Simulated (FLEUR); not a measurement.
# E(M) of MnV, part 2 of 2

Aim: the energy of MnV as a function of its total spin moment.

FLEUR MaX-R8.1; PBE; all-electron FLAPW, Dirac cores, scalar-relativistic bands.

So far. Step 2 (The free run): After 41 cycles the seed has died away: no moment is left. Step 3 (No spin polarisation): Its energy lies -0.0 meV a cell from the free run's.

## (4) Moment fixed at 0.075 μB

Two Fermi energies hold the total moment; the run starts from the free run's density.

File inp.xml:

```
<?xml version="1.0" encoding="UTF-8" standalone="no"?>
<fleurInput fleurInputVersion="0.39">
   <comment>
      MnV
   </comment>
   <calculationSetup>
      <cutoffs Kmax="3.6" Gmax="10.8" GmaxXC="10.8" numbands="0"/>
      <scfLoop itmax="120" minDistance="0.00002" maxIterBroyd="15" imix="Anderson" alpha="0.05" precondParam="0.0" spinf="2.0" sdNocoIR="T"/>
      <coreElectrons ctail="T" frcor="F" kcrel="0" coretail_lmax="0"/>
      <xcFunctional name="pbe" relativisticCorrections="F"/>
      <magnetism jspins="2" fixed_moment="0.075"/>
      <soc l_soc="F" theta="0.0" phi="0.0" spav="F"/>
      <expertModes spex="0" secvar="F"/>
      <geometryOptimization l_f="F" forcealpha="1.0" forcemix="BFGS" epsdisp="0.00001" epsforce="0.00001"/>
      <ldaU l_linMix="F" mixParam="0.05" spinf="1.0"/>
   </calculationSetup>
   <cell>
      <bzIntegration valenceElectrons="28.0" mode="hist" fermiSmearingEnergy="0.00183747">
         <kPointListSelection listName="default-1"/>
         <xi:include xmlns:xi="http://www.w3.org/2001/XInclude" href="kpts.xml"> </xi:include>
      </bzIntegration>
      <xi:include xmlns:xi="http://www.w3.org/2001/XInclude" href="sym.xml"> </xi:include>
      <bulkLattice scale="1.0">
         <bravaisMatrix>
            <row-1>    5.4802057613399997     0.0000000000000000     0.0000000000000000</row-1>
            <row-2>    0.0000000000000000     5.4802057613399997     0.0000000000000000</row-2>
            <row-3>    0.0000000000000000     0.0000000000000000     5.4802057613399997</row-3>
         </bravaisMatrix>
      </bulkLattice>
   </cell>
   <atomSpecies>
      <species name="Manganese 3.500" element="Mn" atomicNumber="25">
         <mtSphere radius="2.31" gridPoints="763" logIncrement="0.016"/>
         <atomicCutoffs lmax="8" lnonsphr="6"/>
         <electronConfig flipSpins="F">
            <coreConfig>(1s1/2) (2s1/2) (2p1/2) (2p3/2)</coreConfig>
            <valenceConfig>(3s1/2) (3p1/2) (3p3/2) (4s1/2) (3d3/2) (3d5/2)</valenceConfig>
            <stateOccupation state="(3d3/2)" spinUp="1.25" spinDown="0.75"/>
            <stateOccupation state="(3d5/2)" spinUp="3.0" spinDown="0.0"/>
         </electronConfig>
         <energyParameters s="4" p="4" d="3" f="4"/>
         <lo type="SCLO" l="0" n="3" eDeriv="0"/>
         <lo type="SCLO" l="1" n="3" eDeriv="0"/>
      </species>
      <species name="Vanadium (V)" element="V" atomicNumber="23">
         <mtSphere radius="2.31" gridPoints="763" logIncrement="0.016"/>
         <atomicCutoffs lmax="8" lnonsphr="6"/>
         <electronConfig flipSpins="F">
            <coreConfig>(1s1/2) (2s1/2) (2p1/2) (2p3/2)</coreConfig>
            <valenceConfig>(3s1/2) (3p1/2) (3p3/2) (4s1/2) (3d3/2) (3d5/2)</valenceConfig>
            <stateOccupation state="(3d3/2)" spinUp="0.600000" spinDown="0.600000"/>
            <stateOccupation state="(3d5/2)" spinUp="0.900000" spinDown="0.900000"/>
         </electronConfig>
         <energyParameters s="4" p="4" d="3" f="4"/>
         <lo type="SCLO" l="0" n="3" eDeriv="0"/>
         <lo type="SCLO" l="1" n="3" eDeriv="0"/>
      </species>
   </atomSpecies>
   <atomGroups>
      <atomGroup species="Manganese 3.500">
         <relPos label="                   1">.0000000000 .0000000000 .0000000000</relPos>
         <force calculate="T" relaxXYZ="TTT"/>
      </atomGroup>
      <atomGroup species="Vanadium (V)">
         <relPos label="                   2">1.000/2.000 1.000/2.000 1.000/2.000</relPos>
         <force calculate="T" relaxXYZ="TTT"/>
      </atomGroup>
   </atomGroups>
   <output dos="F" band="F" slice="F">
      <bandDOS minEnergy="-.5*Htr" maxEnergy="0.5*Htr" sigma="0.015" storeEVData="T"/>
      <plotting iplot="0" polar="F">
         <plot TwoD="T" vec1="  1.0  0.0  0.0" vec2="  0.0  1.0  0.0" vec3="  0.0  0.0  1.0" zero="  0.0  0.0  0.0" file="plot"/>
      </plotting>
      <moessbauerParams electricFieldGradient="F" isomerShift="F" coreHyperfine="F" valenceHyperfine="F"/>
   </output>
</fleurInput>
```

The run is started by

```console
> OMP_NUM_THREADS=1 mpirun -n 4 fleur_MPI > fleur.log
```

The program printed:

```text
[banner, memory and clock lines left out]
Welcome to FLEUR        (www.flapw.de)
      MaX-Release 8.1          (www.max-centre.eu)

 ========== k-point set info ==========
 Selected k-point list: default-1
 k-point list type: mesh
 12 x 12 x 12
 Number of k points: 84

 [... set-up left out ...]
 Iteration:     1   Distance:       0.93557552 me/bohr^3
 Iteration:     2   Distance:       0.89659546 me/bohr^3
 Iteration:     3   Distance:       0.69996982 me/bohr^3
 Iteration:     4   Distance:       0.25516133 me/bohr^3
 Iteration:     5   Distance:       0.24029792 me/bohr^3
 Iteration:     6   Distance:       0.19820617 me/bohr^3
 Iteration:     7   Distance:       0.12007458 me/bohr^3
 Iteration:     8   Distance:       0.07443277 me/bohr^3
[... lines left out ...]
 Iteration:    19   Distance:       0.00016759 me/bohr^3
 Iteration:    20   Distance:       0.00009306 me/bohr^3
 Iteration:    21   Distance:       0.00009287 me/bohr^3
 Iteration:    22   Distance:       0.00002938 me/bohr^3
 Iteration:    23   Distance:       0.00003140 me/bohr^3
 Iteration:    24   Distance:       0.00000603 me/bohr^3

 ********************************************************************
 Run finished successfully
 Stop message:
   all done
 ********************************************************************

--- out.xml (last complete iteration) ---
<iteration numberForCurrentRun="   24" overallNumber="   65">
         [... left out ...]
         <bandgap value="0.0048488723" units="eV"/>
         <sumValenceSingleParticleEnergies value="-9.5313009230" units="Htr"/>
         <bandgap value="0.0389625480" units="eV"/>
         <sumValenceSingleParticleEnergies value="-19.0715732629" units="Htr"/>
         <FermiEnergy value="0.4064436972" units="Htr"/>
         <FixedTotalMoment fermiEnergyUp="0.4129900986" fermiEnergyDown="0.4064436972" units="Htr"/>
         [... left out ...]
         <magneticMomentsInMTSpheres units="muBohr">
            <globalMagMoment atomType="1" vec="0.00000   0.00000   0.14124"/>
            <globalMagMoment atomType="2" vec="0.00000   0.00000  -0.06663"/>
         </magneticMomentsInMTSpheres>
         [... left out ...]
         <totalEnergy value="    -2107.9978077710" units="Htr">
            <sumOfEigenvalues value="    -1221.9284229339">
               <coreElectrons value="-1202.8568496711"/>
               <valenceElectrons value="-19.0715732629"/>
            </sumOfEigenvalues>
         [... left out ...]
            <freeEnergy value="-2107.9980572741"/>
            <extrapolationTo0K value="-2107.9979325225"/>
         </totalEnergy>
         <densityConvergence units="me/bohr^3">
            <chargeDensity spin="1" distance="0.0000045945"/>
            <chargeDensity spin="2" distance="0.0000031691"/>
            <overallChargeDensity distance="0.0000050983"/>
            <spinDensity distance="0.0000060261"/>
         </densityConvergence>
      </iteration>
```

The job ended after 10 s (4 MPI ranks of Intel Xeon 6975P-C (Granite Rapids), shared host; peak memory 0.23 GiB; 39 s of CPU time).

This step gave:

* magnetization: 0.075 μB

Its energy lies +3.7 meV a cell from the free run's.

## (5) Moment fixed at 0.15 μB

Changes to inp.xml since step 4:

```diff
@@ -10,3 +10,3 @@
       <xcFunctional name="pbe" relativisticCorrections="F"/>
-      <magnetism jspins="2" fixed_moment="0.075"/>
+      <magnetism jspins="2" fixed_moment="0.15"/>
       <soc l_soc="F" theta="0.0" phi="0.0" spav="F"/>
```

The program printed:

```text
[banner, memory and clock lines left out]
Welcome to FLEUR        (www.flapw.de)
      MaX-Release 8.1          (www.max-centre.eu)

 ========== k-point set info ==========
 Selected k-point list: default-1
 k-point list type: mesh
 12 x 12 x 12
 Number of k points: 84

 [... set-up left out ...]
 Iteration:     1   Distance:       1.93525525 me/bohr^3
 Iteration:     2   Distance:       1.85351491 me/bohr^3
 Iteration:     3   Distance:       1.70002810 me/bohr^3
 Iteration:     4   Distance:       0.53615211 me/bohr^3
 Iteration:     5   Distance:       0.50073765 me/bohr^3
[...]
<sumOfEigenvalues value="    -1221.9239454946">
               <coreElectrons value="-1202.8533635526"/>
               <valenceElectrons value="-19.0705819420"/>
            </sumOfEigenvalues>
         [... left out ...]
            <freeEnergy value="-2107.9977406085"/>
            <extrapolationTo0K value="-2107.9975816068"/>
         </totalEnergy>
         <densityConvergence units="me/bohr^3">
            <chargeDensity spin="1" distance="0.0000112962"/>
            <chargeDensity spin="2" distance="0.0000123044"/>
            <overallChargeDensity distance="0.0000185915"/>
            <spinDensity distance="0.0000145726"/>
         </densityConvergence>
      </iteration>
```

Elapsed: 9.6 s, on 4 MPI ranks; peak memory 0.23 GiB; 38 s of CPU time.

This step gave:

```yaml
magnetization: 0.15 μB
```

Its energy lies +12.3 meV a cell from the free run's.

## (6) Moment fixed at 0.225 μB

Changes to inp.xml since step 5:

```diff
@@ -10,3 +10,3 @@
       <xcFunctional name="pbe" relativisticCorrections="F"/>
-      <magnetism jspins="2" fixed_moment="0.15"/>
+      <magnetism jspins="2" fixed_moment="0.225"/>
       <soc l_soc="F" theta="0.0" phi="0.0" spav="F"/>
```

The program printed:

```text
[banner, memory and clock lines left out]
Welcome to FLEUR        (www.flapw.de)
      MaX-Release 8.1          (www.max-centre.eu)

 ========== k-point set info ==========
 Selected k-point list: default-1
 k-point list type: mesh
 12 x 12 x 12
 Number of k points: 84

 [... set-up left out ...]
 Iteration:     1   Distance:       2.96459884 me/bohr^3
 Iteration:     2   Distance:       2.83577114 me/bohr^3
 Iteration:     3   Distance:       2.65823065 me/bohr^3
 Iteration:     4   Distance:       0.80945471 me/bohr^3
 Iteration:     5   Distance:       0.74104105 me/bohr^3
[...]
<sumOfEigenvalues value="    -1221.9196040641">
               <coreElectrons value="-1202.8496881308"/>
               <valenceElectrons value="-19.0699159333"/>
            </sumOfEigenvalues>
         [... left out ...]
            <freeEnergy value="-2107.9973009667"/>
            <extrapolationTo0K value="-2107.9971388566"/>
         </totalEnergy>
         <densityConvergence units="me/bohr^3">
            <chargeDensity spin="1" distance="0.0000049618"/>
            <chargeDensity spin="2" distance="0.0000036573"/>
            <overallChargeDensity distance="0.0000056395"/>
            <spinDensity distance="0.0000066474"/>
         </densityConvergence>
      </iteration>
```

It took 10 s on 4 MPI ranks; peak memory 0.23 GiB.

Read from the output:

| Property | Result |
| --- | --- |
| magnetization | 0.225 μB |

Its energy lies +24.3 meV a cell from the free run's.

## (7) The curve

The other moments were run in the same way.

Energy over the lowest against total spin moment:

```
total spin moment (μB a cell)  energy over the lowest (meV a cell)
                        0.000                                    0
                        0.000                               4.0e-4
                        0.075                                 3.71
                        0.150                                 12.3
                        0.225                                 24.3
                        0.300                                 40.3
                        0.375                                 60.2
                        0.450                                 83.0
                        0.525                                  108
                        0.600                                  135
```

The moment, largest sphere moment by total spin moment:

```
total spin moment (μB a cell)  moment, largest sphere moment (μB)
                        0.000                                   0
                        0.000                                   0
                        0.075                               0.141
                        0.150                               0.290
                        0.225                               0.408
                        0.300                               0.490
                        0.375                               0.562
                        0.450                               0.641
                        0.525                               0.747
                        0.600                               0.884
```

## (8) Outcome

```
moment of the free run     : 4.0e-7 μB a cell
moment of the lowest point : 0 μB a cell
energy of the spinless run : 0 meV a cell over the lowest
```

**Reading.** The curve is lowest at zero moment. The free run fell to the same state without moments. Opposed orders, which also have no total moment, were not run.

[Logs and program files are shortened in this print: banners, set-up blocks, solver, clock and traceback lines can be left out without a mark of their own.]

[Logs are printed without paths, hosts, clocks, repeated set-up lines and the standing remarks that a program may print on its own settings, such as how far it seeks lower states.]

[Hosts, paths, dates, database ids (printed as entryN), source tags and the programs' standing remarks are cut or masked in the printed files.]

[Where a cell is said to come from a database of computed structures, the database is the Materials Project.]
